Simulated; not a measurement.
# The vacancy V_F in LiNbF6 (R-3) at charge 0

Aim: the structure, spin and electronic states of V_F in LiNbF6 (R-3) with charge 0. The model is a cell of 64 host atoms with 1 F taken out.

Program: an electronic-structure code. Level of theory: plane-wave PAW DFT, PBEsol; relaxation and single points of a defect supercell. Results are calculated unless marked as measured.

## Step 1: The starting structure

The cell holds 63 atoms: 8 Li, 8 Nb and 47 F. Its edges and angles: a = 11.121 Å, b = 11.121 Å, c = 11.121 Å, α = 60.0°, β = 60.0°, γ = 60.0°. It derives from LiNbF6 (space group R-3). Nearest the centre at fractional (0.379, 0.620, 0.622): Nb57 at 1.90 Å, Li25 at 2.03 Å, F54 at 2.69 Å, F47 at 2.69 Å, F21 at 2.69 Å, F12 at 2.69 Å, F31 at 2.87 Å, F30 at 2.87 Å.

Coordinates:

```xyz
63
Lattice="5.5583 3.2091 9.0824 -5.5583 3.2091 9.0824 0.0000 -6.4182 9.0824" Properties=species:S:1:pos:R:3 pbc="T T T"
Li    0.0000    0.0000    6.8118
Nb    0.0000    0.0000    0.0000
F    -1.4406   -0.8177    7.9843
F     0.0121    1.6565    7.9843
F     1.4285   -0.8388    7.9843
F     1.4406    0.8177    5.6393
F    -0.0121   -1.6565    5.6393
F    -1.4285    0.8388    5.6393
Li    0.0000   -3.2091   11.3530
Nb    0.0000   -3.2091    4.5412
F    -1.4406   -4.0268   12.5255
F     0.0121   -1.5526   12.5255
F     1.4285   -4.0478   12.5255
F     1.4406   -2.3914   10.1805
F    -0.0121   -4.8656   10.1805
F    -1.4285   -2.3703   10.1805
Li   -2.7791    1.6045   11.3530
Nb   -2.7791    1.6045    4.5412
F    -4.2198    0.7868   12.5255
F    -2.7670    3.2610   12.5255
F    -1.3507    0.7658   12.5255
F    -1.3385    2.4223   10.1805
F    -2.7913   -0.0519   10.1805
F    -4.2076    2.4433   10.1805
Li   -2.7791   -1.6045   15.8942
Nb   -2.7791   -1.6045    9.0824
F    -4.2198   -2.4223   17.0667
F    -2.7670    0.0519   17.0667
F    -1.3507   -2.4433   17.0667
F    -2.7913   -3.2610   14.7217
F    -4.2076   -0.7658   14.7217
Li    2.7791    1.6045   11.3530
Nb    2.7791    1.6045    4.5412
F     1.3385    0.7868   12.5255
F     2.7913    3.2610   12.5255
F     4.2076    0.7658   12.5255
F     4.2198    2.4223   10.1805
F     2.7670   -0.0519   10.1805
F     1.3507    2.4433   10.1805
Li    2.7791   -1.6045   15.8942
Nb    2.7791   -1.6045    9.0824
F     1.3385   -2.4223   17.0667
F     2.7913    0.0519   17.0667
F     4.2076   -2.4433   17.0667
F     4.2198   -0.7868   14.7217
F     2.7670   -3.2610   14.7217
F     1.3507   -0.7658   14.7217
Li    0.0000    3.2091   15.8942
Nb    0.0000    3.2091    9.0824
F    -1.4406    2.3914   17.0667
F     0.0121    4.8656   17.0667
F     1.4285    2.3703   17.0667
F     1.4406    4.0268   14.7217
F    -0.0121    1.5526   14.7217
F    -1.4285    4.0478   14.7217
Li    0.0000    0.0000   20.4355
Nb    0.0000    0.0000   13.6236
F    -1.4406   -0.8177   21.6080
F     0.0121    1.6565   21.6080
F     1.4285   -0.8388   21.6080
F     1.4406    0.8177   19.2629
F    -0.0121   -1.6565   19.2629
F    -1.4285    0.8388   19.2629
```

The host's dielectric constants go in as inputs: 2.11 for the electrons alone, 6.37 with the ions, from a response run on this crystal (DFPT, PBEsol) at that run's own cell.

The cell's shortest repeat is 11.1 Å.

The total moment is held at 1 μB.

## Step 2: Relaxation, PBEsol

Each atom starts 0.05 Å or so off its site in a random direction. Forces are taken at one point at (¼, ¼, ¼). The electron count is odd, so at least one spin is unpaired; this run locks the moment at 1 μB.

q0_M1.relax/input.yaml

```yaml
crystal:
  lattice:
    - [2.77914158, 1.60453816, 4.54121163]
    - [-2.77914158, 1.60453816, 4.54121163]
    - [0.0, -3.20907626, 4.54121165]
  atoms:
    - { symbol: Li, position: [0.5, 0.5, 0.5] }
    - { symbol: Nb, position: [0.0, 0.0, 0.0] }
    - { symbol: F, position: [0.2419393, 0.76031231, 0.7559414] }
    - { symbol: F, position: [0.76031231, 0.7559414, 0.2419393] }
    - { symbol: F, position: [0.7559414, 0.2419393, 0.76031231] }
    - { symbol: F, position: [0.7580607, 0.23968769, 0.2440586] }
    - { symbol: F, position: [0.23968769, 0.2440586, 0.7580607] }
    - { symbol: F, position: [0.2440586, 0.7580607, 0.23968769] }
  supercell: [2, 2, 2]
  defects: [{ vacancy: 29 }]
basis:
  ecutwfc: 420
  xc_grid: 2
hamiltonian:
  xc: pbesol
kpoints:
  mp_grid: { grid: [1, 1, 1], shift: [0.25, 0.25, 0.25] }
magnetization:
  spin_polarized: true
  initial_magnetization: 1
  spin_locking: { lock_magnetization: hard }
scf:
  occupations: { method: fixed }
  max_iter: 80
output:
  forces: true
  charged_corrections: { epsilon: 2.11, static_epsilon: 6.37 }
relax:
  f_tol: 0.02
  max_steps: 80
  random_displacement: { amplitude: 0.05, seed: 7292 }
checkpoint:
  write: "../q0_M1.relax.run"
  compress: false
  write_wavefunctions: true
  write_every: 100000
```

The run is started by

```bash
> dft run input.yaml --threads 4 --pin off --max-ram 7536MiB --backend cpu --events-out ev --progress --plain --runs-dir out
```

Numbers of over 12 decimals in the logs are rounded to 6 here.

The program printed:

```text
[... repeated set-up lines and file paths are left out, and long positions are rounded to six places ...]
Engine: dft, aarch64-unknown-linux-gnu
Pseudopotentials: kind: paw
Pseudopotential: Li, paw, valence charge 3, recommended cutoff 420 eV (normal), Li.paw
Pseudopotential: Nb, paw, valence charge 13, recommended cutoff 420 eV (normal), Nb.paw
Pseudopotential: F, paw, valence charge 7, recommended cutoff 420 eV (normal), F.paw
Functional definition: PBEsol
  exchange = pbesol_x
  correlation = pbesol_c
Crystal: 63 atoms, lattice volume = 972.017 Å³
Basis set: ecut = 420 eV, 18907 PW (Γ), exchange–correlation on 150×150×150 points (8 copies of the dense FFT grid, shifted against one another)
Bands: 292, of which v1, the nominal top of the filled ones, is band 229 counted from 1 (228 counted from 0)
Symmetry: 1 space group operations
k-points: 1
Non-local potential: Li, projectors of the file, l = 0: 3, l = 1: 2, l = 2: 1
Non-local potential: Nb, projectors of the file, l = 0: 3, l = 1: 2, l = 2: 2, l = 3: 1
Non-local potential: F, projectors of the file, l = 0: 2, l = 1: 2, l = 2: 1
PAW form: soft (Blöchl's): semilocal exchange-correlation on the pseudo side does not see the compensation charge
PAW frozen core: Nb, regenerated for the run's functional, and the local potential with it (the file was generated under x = pbe(κ = 0.804, μ = 0.219515), c = pbe(β = 0.066725))
PAW frozen core: F, regenerated for the run's functional, and the local potential with it (the file was generated under x = pbe(κ = 0.804, μ = 0.219515), c = pbe(β = 0.066725))
PAW one-centre angular grid: Li, 110 points (default); XC on 64 Gauss nodes
PAW one-centre angular grid: Nb, 590 points (default); XC on 64 Gauss nodes
PAW one-centre angular grid: F, 110 points (default); XC on 64 Gauss nodes
Initial density: superposition of atomic densities (chi_scale 0.1, normalization cell, long waves kept (reshape's long-wave potential 0.22 eV rms))
Starting moments: Σ|m| = 1 μB on 63 of 63 sites
Initial wavefunctions: pseudopotential atomic-orbital guess
Functional: x = pbesol(κ = 0.804, μ = 0.123457), c = pbesol(β = 0.046)
SCF iter   1: F=—  HF=-75276.738178 eV  |F-HF|=—  |Δ(HF+E_count)|=         —  Δρ=2.99e-2 (↑2.99e-2 ↓2.67e-2)  dr2=3.05e1  dr2_m=3.83e-1  M=1.000 μB ∫|m|=1.098 μB  β_m=0.30  ethr=3.10e-3  ⟨swp⟩=5.0  Hψ=1720  notcnv=0  defer=114
preconditioner: auto → Resta (q_TF=auto, 2.406 Å⁻¹)  ε∞=3.6  [insulator: Δε(μ)=0.089 eV  Ē_g=14.371 eV  n_scr=258 (ndim 8)  ℏωp=23.1 eV  f_vac=0.211  ε∞_Penn≈3.6]
spin=Collinear: Resta preconditioning applied to the charge; magnetization (m = ρ↑ − ρ↓) channel mixes plain (no charge-response kernel on spin).
SCF iter   2: F=—  HF=-75272.348503 eV  |F-HF|=—  |Δ(HF+E_count)|=    4.39e0  Δρ=1.72e-2 (↑1.72e-2 ↓1.56e-2)  dr2=8.01e0  dr2_m=2.04e-1  M=1.000 μB ∫|m|=1.079 μB  β_m=0.42  ethr=3.10e-3  ⟨swp⟩=3.0  Hψ=1052  notcnv=0  defer=109
SCF iter   3: F=—  HF=-75271.604591 eV  |F-HF|=—  |Δ(HF+E_count)|=   7.44e-1  Δρ=1.72e-2 (↑1.72e-2 ↓7.54e-3)  dr2=8.44e0  dr2_m=5.12e-1  M=1.000 μB ∫|m|=1.136 μB  β_m=0.48  ethr=1.75e-3  ⟨swp⟩=2.5  Hψ=1326  notcnv=0  defer=110
SCF iter   4: F=—  HF=-75271.991101 eV  |F-HF|=—  |Δ(HF+E_count)|=   3.87e-1  Δρ=1.01e-2 (↑1.01e-2 ↓5.31e-3)  dr2=3.01e0  dr2_m=1.51e-1  M=1.000 μB ∫|m|=1.109 μB  β_m=0.44  ethr=1.75e-3  ⟨swp⟩=4.0  Hψ=1512  notcnv=0  defer=119
SCF iter   5: F=—  HF=-75271.849483 eV  |F-HF|=—  |Δ(HF+E_count)|=   1.42e-1  Δρ=8.25e-3 (↑8.25e-3 ↓2.70e-3)  dr2=1.62e0  dr2_m=1.29e-1  M=1.000 μB ∫|m|=1.116 μB  β_m=0.55  ethr=6.59e-4  ⟨swp⟩=2.5  Hψ=1000  notcnv=0  defer=118
SCF iter   6: F=—  HF=-75271.802908 eV  |F-HF|=—  |Δ(HF+E_count)|=   4.66e-2  Δρ=6.37e-3 (↑6.37e-3 ↓1.08e-3)  dr2=1.06e0  dr2_m=8.59e-2  M=1.000 μB ∫|m|=1.117 μB  β_m=0.67  ethr=3.54e-4  ⟨swp⟩=2.0  Hψ=479  notcnv=0  defer=121
SCF iter   7: F=—  HF=-75271.718934 eV  |F-HF|=—  |Δ(HF+E_count)|=   8.40e-2  Δρ=4.35e-3 (↑4.35e-3 ↓4.19e-4)  dr2=5.04e-1  dr2_m=4.23e-2  M=1.000 μB ∫|m|=1.104 μB  β_m=0.83  ethr=2.32e-4  ⟨swp⟩=2.0  Hψ=631  notcnv=0  defer=113
SCF iter   8: F=—  HF=-75271.665659 eV  |F-HF|=—  |Δ(HF+E_count)|=   5.33e-2  Δρ=1.31e-2 (↑1.31e-2 ↓6.02e-4)  dr2=4.22e0  dr2_m=3.85e-1  M=1.000 μB ∫|m|=1.139 μB  β_m=0.92  ethr=1.10e-4  ⟨swp⟩=2.5  Hψ=829  notcnv=0  defer=121  recentre
SCF iter   9: F=—  HF=-75271.671938 eV  |F-HF|=—  |Δ(HF+E_count)|=   6.28e-3  Δρ=3.38e-3 (↑3.38e-3 ↓8.46e-4)  dr2=2.86e-1  dr2_m=2.28e-2  M=1.000 μB ∫|m|=1.093 μB  β_m=0.73  ethr=1.10e-4  ⟨swp⟩=2.0  Hψ=547  notcnv=0  defer=120
SCF iter  10: F=—  HF=-75271.668258 eV  |F-HF|=—  |Δ(HF+E_count)|=   3.68e-3  Δρ=1.43e-2 (↑1.43e-2 ↓5.33e-4)  dr2=5.18e0  dr2_m=4.58e-1  M=1.000 μB ∫|m|=1.162 μB  β_m=0.87  ethr=6.25e-5  ⟨swp⟩=2.5  Hψ=689  notcnv=0  defer=118  recentre
SCF iter  11: F=—  HF=-75271.665386 eV  |F-HF|=—  |Δ(HF+E_count)|=   2.87e-3  Δρ=1.50e-2 (↑1.50e-2 ↓2.52e-4)  dr2=5.65e0  dr2_m=5.02e-1  M=1.000 μB ∫|m|=1.175 μB  β_m=0.80  ethr=6.25e-5  ⟨swp⟩=2.0  Hψ=590  notcnv=0  defer=119
SCF iter  12: F=—  HF=-75271.747940 eV  |F-HF|=—  |Δ(HF+E_count)|=   8.26e-2  Δρ=1.69e-2 (↑1.69e-2 ↓1.08e-3)  dr2=7.28e0  dr2_m=6.24e-1  M=1.000 μB ∫|m|=1.207 μB  β_m=0.36  ethr=6.25e-5  ⟨swp⟩=4.5  Hψ=1142  notcnv=0  defer=120
SCF iter  13: F=—  HF=-75271.618757 eV  |F-HF|=—  |Δ(HF+E_count)|=   1.29e-1  Δρ=2.32e-3 (↑2.32e-3 ↓4.93e-4)  dr2=1.15e-1  dr2_m=1.13e-2  M=1.000 μB ∫|m|=1.073 μB  β_m=0.41  ethr=6.25e-5  ⟨swp⟩=3.0  Hψ=747  notcnv=0  defer=121
SCF iter  14: F=—  HF=-75271.627697 eV  |F-HF|=—  |Δ(HF+E_count)|=   8.94e-3  Δρ=2.33e-3 (↑2.33e-3 ↓1.05e-4)  dr2=1.32e-1  dr2_m=1.19e-2  M=1.000 μB ∫|m|=1.079 μB  β_m=0.70  ethr=2.52e-5  ⟨swp⟩=2.5  Hψ=696  notcnv=0  defer=120
SCF iter  15: F=—  HF=-75271.611809 eV  |F-HF|=—  |Δ(HF+E_count)|=   1.59e-2  Δρ=1.13e-3 (↑1.13e-3 ↓1.40e-4)  dr2=2.46e-2  dr2_m=2.83e-3  M=1.000 μB ∫|m|=1.067 μB  β_m=0.85  ethr=2.52e-5  ⟨swp⟩=3.0  Hψ=751  notcnv=0  defer=121
SCF iter  16: F=—  HF=-75271.646825 eV  |F-HF|=—  |Δ(HF+E_count)|=   3.50e-2  Δρ=1.62e-2 (↑1.62e-2 ↓1.11e-4)  dr2=6.72e0  dr2_m=5.87e-1  M=1.000 μB ∫|m|=1.198 μB  β_m=0.49  ethr=5.37e-6  ⟨swp⟩=3.5  Hψ=1236  notcnv=0  defer=123  recentre
SCF iter  17: F=—  HF=-75271.617221 eV  |F-HF|=—  |Δ(HF+E_count)|=   2.96e-2  Δρ=1.73e-3 (↑1.73e-3 ↓3.98e-5)  dr2=7.53e-2  dr2_m=6.69e-3  M=1.000 μB ∫|m|=1.074 μB  β_m=0.74  ethr=5.37e-6  ⟨swp⟩=3.0  Hψ=1007  notcnv=0  defer=123
SCF iter  18: F=—  HF=-75271.613595 eV  |F-HF|=—  |Δ(HF+E_count)|=   3.63e-3  Δρ=1.37e-3 (↑1.37e-3 ↓4.12e-5)  dr2=4.71e-2  dr2_m=4.20e-3  M=1.000 μB ∫|m|=1.070 μB  β_m=0.80  ethr=5.37e-6  ⟨swp⟩=2.5  Hψ=491  notcnv=0  defer=116
[...]
SCF iter  20: F=—  HF=-75273.401762 eV  |F-HF|=—  |Δ(HF+E_count)|=   2.13e-5  Δρ=2.11e-4 (↑2.11e-4 ↓7.43e-6)  dr2=1.15e-3  dr2_m=9.98e-5  M=1.000 μB ∫|m|=1.073 μB  β_m=0.56  ethr=6.40e-7  ⟨swp⟩=1.0  Hψ=506  notcnv=0  defer=78
SCF iter  21: F=—  HF=-75273.401741 eV  |F-HF|=—  |Δ(HF+E_count)|=   2.08e-5  Δρ=1.61e-4 (↑1.61e-4 ↓7.71e-6)  dr2=6.59e-4  dr2_m=5.80e-5  M=1.000 μB ∫|m|=1.073 μB  β_m=0.63  ethr=2.51e-7  ⟨swp⟩=1.0  Hψ=506  notcnv=0  defer=78
SCF iter  22: F=—  HF=-75273.401747 eV  |F-HF|=—  |Δ(HF+E_count)|=   5.65e-6  Δρ=1.72e-4 (↑1.72e-4 ↓9.81e-6)  dr2=7.60e-4  dr2_m=6.54e-5  M=1.000 μB ∫|m|=1.073 μB  β_m=0.44  ethr=1.44e-7  ⟨swp⟩=1.0  Hψ=506  notcnv=0  defer=78
SCF iter  23: F=—  HF=-75273.401742 eV  |F-HF|=—  |Δ(HF+E_count)|=   4.63e-6  Δρ=2.68e-4 (↑2.68e-4 ↓3.69e-6)  dr2=1.88e-3  dr2_m=1.60e-4  M=1.000 μB ∫|m|=1.073 μB  β_m=0.43  ethr=1.44e-7  ⟨swp⟩=1.0  Hψ=506  notcnv=0  defer=78  recentre
SCF iter  24: F=—  HF=-75273.401738 eV  |F-HF|=—  |Δ(HF+E_count)|=   4.52e-6  Δρ=4.85e-5 (↑4.85e-5 ↓3.81e-6)  dr2=5.86e-5  dr2_m=5.14e-6  M=1.000 μB ∫|m|=1.073 μB  β_m=0.36  ethr=1.44e-7  ⟨swp⟩=1.0  Hψ=506  notcnv=0  defer=78
SCF iter  25: F=—  HF=-75273.403198 eV  |F-HF|=—  |Δ(HF+E_count)|=   1.46e-3  Δρ=1.64e-5 (↑1.64e-5 ↓1.33e-6)  dr2=7.07e-6  dr2_m=6.14e-7  M=1.000 μB ∫|m|=1.073 μB  β_m=0.34  ethr=1.28e-8  ⟨swp⟩=1.0  Hψ=506  notcnv=0  defer=78
SCF iter  26: F=—  HF=-75273.403198 eV  |F-HF|=—  |Δ(HF+E_count)|=   8.06e-9  Δρ=2.93e-5 (↑2.93e-5 ↓1.12e-6)  dr2=2.21e-5  dr2_m=1.89e-6  M=1.000 μB ∫|m|=1.073 μB  β_m=0.24  ethr=1.55e-9  ⟨swp⟩=1.0  Hψ=506  notcnv=0  defer=78  recentre
SCF iter  27: F=—  HF=-75273.403198 eV  |F-HF|=—  |Δ(HF+E_count)|=   6.42e-8  Δρ=1.30e-5 (↑1.30e-5 ↓6.29e-7)  dr2=4.46e-6  dr2_m=3.78e-7  M=1.000 μB ∫|m|=1.073 μB  β_m=0.19  ethr=1.55e-9  ⟨swp⟩=1.0  Hψ=506  notcnv=0  defer=78
SCF iter  28: F=—  HF=-75273.403198 eV  |F-HF|=—  |Δ(HF+E_count)|=   1.13e-8  Δρ=2.06e-6 (↑2.06e-6 ↓4.30e-7)  dr2=1.09e-7  dr2_m=9.64e-9  M=1.000 μB ∫|m|=1.073 μB  β_m=0.27  ethr=9.77e-10  ⟨swp⟩=1.0  Hψ=506  notcnv=0  defer=78
iter 29 did not close the SCF: its close was put off for a magnetic moment that had not settled (scf_convergence_deferred on its scf_iter line)
SCF iter  29: F=-75273.403198 eV  HF=-75273.403198 eV  |F-HF|=7.63e-8  |Δ(HF+E_count)|=  2.91e-11  Δρ=1.87e-6 (↑1.87e-6 ↓2.70e-7)  dr2=8.93e-8  dr2_m=7.76e-9  M=1.000 μB ∫|m|=1.073 μB  β_m=0.30  ethr=2.19e-11  ⟨swp⟩=2.5  Hψ=1050  notcnv=0
iter 30 did not close the SCF: its close was put off for a magnetic moment that had not settled (scf_convergence_deferred on its scf_iter line)
SCF iter  30: F=-75273.403198 eV  HF=-75273.403198 eV  |F-HF|=1.19e-8  |Δ(HF+E_count)|=  1.16e-10  Δρ=7.66e-7 (↑7.66e-7 ↓1.40e-7)  dr2=1.42e-8  dr2_m=1.32e-9  M=1.000 μB ∫|m|=1.073 μB  β_m=0.33  ethr=1.95e-11  ⟨swp⟩=1.5  Hψ=1101  notcnv=0
iter 31 did not close the SCF: its close was put off for a magnetic moment that had not settled (scf_convergence_deferred on its scf_iter line)
SCF iter  31: F=-75273.403198 eV  HF=-75273.403198 eV  |F-HF|=3.96e-8  |Δ(HF+E_count)|=  2.33e-10  Δρ=1.34e-6 (↑1.34e-6 ↓8.76e-8)  dr2=4.58e-8  dr2_m=4.06e-9  M=1.000 μB ∫|m|=1.073 μB  β_m=0.28  ethr=3.11e-12  ⟨swp⟩=1.0  Hψ=1098  notcnv=0  recentre
SCF iter  32: F=-75273.403198 eV  HF=-75273.403198 eV  |F-HF|=1.02e-10  |Δ(HF+E_count)|=  1.31e-10  Δρ=1.14e-7 (↑1.14e-7 ↓5.19e-8)  dr2=2.09e-10  dr2_m=3.50e-11  M=1.000 μB ∫|m|=1.073 μB  ethr=3.11e-12  ⟨swp⟩=1.0  Hψ=1098  notcnv=0
SCF 11 converged in 32 iterations: F = -75273.403198 eV  dr2 = 2.09e-10
relax step  11: F+E_penalty+E_count = -75273.40319806 eV  Δ(F+E_penalty+E_count) = -4.754e-4 eV  max|allowed force component| = 9.982e-3 eV/Å  Δτ_max = 0.0302 Å  (32 SCF iters, accepted)
NSCF: frozen V_eff on 1 k-points
the band table was solved once a step of the walk had ended and its energy, with any forces and stress, was formed, with the checks that follow a solve (2277 applications of the Hamiltonian). They found nothing against the state; [...]
SCF converged after 32 iterations
Stability checked in part: among states of this total moment the steps that led to this state did not find it unstable. No probe was made; neither looks for a lower state of another moment (fixed_total_moment; see scf.lower_state_search)
Magnetization: 1.0000 μB (229.0000 up, 228.0000 down)
Absolute magnetization: 1.0774 μB (∫|ρ↑−ρ↓|, with the PAW one-centre terms)
Spin contamination: 0.0017 ħ² per cell (⟨S²⟩ above its minimum at these occupations)
Per-site moments (μB) at R_I (Å): [(-5.443443502339301e-6, 0.835941), (0.037553, 0.782265), (0.000307456, 0.784618), [... 60 left out ...]
Free energy (F): -75273.403198 eV
Harris-Foulkes:  -75273.403198 eV  (|F-HF|=1.02e-10)
Internal energy: -75273.403198 eV  (E = F + TS)
E sigma→0 (E₀):  -75273.403198 eV
Fermi energy:    4.333921 (↑ 4.333921, ↓ -1.087642) eV
--- Per-component energies (eV) ---
  E_band       = -5696.332182
  E_kinetic    = 12976.505834
  E_local      = -48395.308576  (includes V_loc(G=0)·N_el)
  E_nonlocal   = 4121.519885
  E_hartree    = 18089.236987
  E_xc         = -5154.465679
  E_vxc        = -6544.671241  (∫ρ·V_xc dr)
  E_paw        = -33381.208603  (= ΣΔE_a)
  E_vpaw       = -4032.947966  (= ΣTr[D̂ρ^β])
  E_aug_tail   = 0.096035  (compensation charges beyond the density's cutoff)
  E_ewald      = -23533.283557
  E_core_change = 3.504475  (= ΣΔE_core)
  E_smearing   = -0.000000  (= −TS)
  E_closure    = -0.000000  (closes the sum)
  Σ components = -75273.403198   (vs F -75273.403198, Δ=0.00e0)
--- Forces (eV/Å), atoms counted from 1 ---
  atom   1  Li    -0.00004508    -0.00000489    -0.00020290
  atom   2  Nb    -0.00235413     0.00061560    -0.00038451
  [... 9 atoms left out ...]
  atom  12  F      0.00129659    -0.00053374    -0.00296058
  [... 8 atoms left out ...]
  atom  21  F     -0.00170246    -0.00146333    -0.00140528
  [... 3 atoms left out ...]
  atom  25  Li    -0.00166785    -0.00102775     0.00209269
  [... 2 atoms left out ...]
  atom  28  F     -0.00034307     0.00031091     0.00091118
  atom  29  F      0.00078005    -0.00249714     0.00290622
  atom  30  F     -0.00084463    -0.00020306     0.00094313
  atom  31  F      0.00296967     0.00056308    -0.00144969
  [... 15 atoms left out ...]
  atom  47  F      0.00831182    -0.00507801     0.00321937
  [... 6 atoms left out ...]
  atom  54  F      0.00136981     0.00204784    -0.00048888
  [... 2 atoms left out ...]
  atom  57  Nb    -0.00816632     0.00746620    -0.00183693
  [... 6 atoms left out ...]
  max |Σ_I F_I| component: 4.22e-6 eV/Å
--- Band table (eV) ---
  k-point 0 ↑: bands = ["-54.5957", "-54.5771", "-54.5634", "-54.5625", [... 284 left out ...] "12.1288", "12.3423", "12.4020", "12.4971"]
  k-point 0 ↓: bands = ["-54.5743", "-54.5684", "-54.5506", "-54.5314", [... 284 left out ...] "12.1418", "12.3496", "12.4224", "12.5107"]
--- Relaxed structure (11 steps of the walk, 11 accepted, 0 SCFs on fresh bases) ---
  F+E_penalty+E_count = -75273.40319806 eV   max|allowed force component| = 9.982e-3 eV/Å
  atoms:
    - { symbol: Li, position: [0.250979, 0.248975, 0.249374] }
    - { symbol: Nb, position: [-0.002459, 0.002495, 0.003778] }
    [... 9 atoms left out ...]
    - { symbol: F, position: [0.391983, 0.360061, 0.605436] }
    [... 8 atoms left out ...]
    - { symbol: F, position: [0.352258, 0.643797, 0.427821] }
    [... 3 atoms left out ...]
    - { symbol: Li, position: [0.236546, 0.764655, 0.764317] }
    [... 2 atoms left out ...]
    - { symbol: F, position: [0.387080, 0.857658, 0.614135] }
    - { symbol: F, position: [0.374375, 0.626516, 0.887489] }
    - { symbol: F, position: [0.138382, 0.617867, 0.863250] }
    - { symbol: F, position: [0.120022, 0.879812, 0.619795] }
    [... 15 atoms left out ...]
    - { symbol: F, position: [0.574186, 0.422185, 0.641334] }
    [... 6 atoms left out ...]
    - { symbol: F, position: [0.632118, 0.615009, 0.365006] }
    [... 2 atoms left out ...]
    - { symbol: Nb, position: [0.511485, 0.488050, 0.484751] }
    [... 6 atoms left out ...]
```

It took 13 min on 4 threads of Arm Neoverse V1, shared host; peak memory 3.1 GiB; 52 min of CPU time.

The steps of the relaxation:

| step | energy less that of the first step (eV) | largest force component (eV/Å) |
| --- | --- | --- |
| 1 | 0.0000 | 3.3783 |
| 2 | -1.3152 | 1.2070 |
| 3 | -1.5988 | 0.3816 |
| 4 | -1.6924 | 0.3750 |
| 5 | -1.7295 | 0.2032 |
| 6 | -1.7686 | 0.1987 |
| 7 | -1.7866 | 0.1091 |
| 8 | -1.7896 | 0.0373 |
| 9 | -1.7904 | 0.0231 |
| 10 | -1.7906 | 0.0229 |
| 11 | -1.7910 | 0.0100 |

The atoms that moved most (Å, from the sites as typed, ahead of the random displacement, the mean shift of all atoms taken out):

| atom | dx | dy | dz | length |
| --- | --- | --- | --- | --- |
| F21 | -0.275 | -0.315 | 0.409 | 0.585 |
| F47 | -0.511 | -0.153 | 0.155 | 0.555 |
| F12 | 0.160 | 0.080 | -0.194 | 0.264 |
| Li25 | -0.161 | -0.088 | 0.144 | 0.233 |
| F28 | 0.146 | 0.001 | -0.181 | 0.233 |
| F14 | 0.062 | -0.148 | -0.162 | 0.227 |
| F34 | 0.081 | 0.169 | -0.109 | 0.217 |
| Nb57 | 0.125 | 0.096 | -0.140 | 0.211 |

The largest force component ends at 0.0100 eV/Å, within the tolerance of 0.02 eV/Å. The energy fell by 1.79 eV, counted from the randomly displaced start.

Neighbours of the ideal centre at the end:

| atom | distance (Å) |
| --- | --- |
| Nb57 | 2.116 |
| F47 | 2.193 |
| F21 | 2.194 |
| Li25 | 2.257 |
| F28 | 2.647 |
| F30 | 2.678 |
| F54 | 2.837 |
| F31 | 2.885 |
| F12 | 2.914 |

(Continued in part 2 of 2.)

[Logs are printed without paths, hosts, clocks, repeated set-up lines and the standing remarks that a program may print on its own settings, such as how far it seeks lower states.]

[Hosts, paths, dates, database ids (printed as entryN), source tags and the programs' standing remarks are cut or masked in the printed files.]

[A defect's name tells the site on which it was built; relaxed atoms can leave that site.]

[For some hosts the program warned that the k-mesh of the response run may be too coarse for force constants and the static dielectric constant; such warnings are not shown here.]
